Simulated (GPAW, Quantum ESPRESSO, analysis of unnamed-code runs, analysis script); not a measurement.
Computed results, one entry a study.

## Where Cd_Al puts its levels in AlP (F-43m) (GPAW)

The cell holds 54 atoms: 26 Al, 27 P and 1 Cd. Cell: a = 11.598 Å, b = 11.598 Å, c = 11.598 Å, α = 60.0°, β = 60.0°, γ = 60.0°. It derives from AlP (space group F-43m). Nearest the centre at fractional (0.333, 0.667, 0.667): Cd35 at 0.05 Å, P18 at 2.48 Å, P34 at 2.50 Å, P36 at 2.51 Å, P30 at 2.53 Å, Al21 at 3.86 Å, Al5 at 3.87 Å, Al25 at 3.87 Å.

| Quantity | Value |
| --- | --- |
| method | GPAW plane-wave PAW DFT, PBEsol; relaxation of all atoms of a defect supercell (and 4 further levels or steps) |
| program | GPAW 26.7.0 and analysis script |
| settings of one run | k points one point (1/4, 1/4, 1/4), mode pw, nbands 121, convergence density: 1e-05, forces: 0.001, cutoff 550 eV, ecut scale 550, cell from relaxed with Quantum ESPRESSO at this level in an earlier run |
| cost | 4 runs, 36 min in all on 8 MPI ranks of Arm Neoverse V2, shared host (the runs of this entry) |
| notes | Keep in mind: PBEsol makes the gap too small and tends to spread out bound carriers; spin–orbit coupling, which can matter with heavy atoms, is left out; force components of up to 0.21 eV/Å remain in a run at the final settings. |
| gap of the host | 1.45 eV |
| formation energy at charge minus 1, Fermi level at the valence top, the exchanged atoms from their elements | 2.43 eV |

With GPAW, Cd_Al has (0/−1) at 0.30 eV from the valence top, in doubt (see the remarks), in a gap of 1.45 eV (charges −1 to 0 were run). The largest correction, 0.132 eV at charge −1, is 0.186 eV from the point charge and -0.054 eV from the shift.

[Hosts, paths, dates, database ids (printed as entryN), source tags and the programs' standing remarks are cut or masked in the printed files.]

[This study's Quantum ESPRESSO runs used version 7.5.]
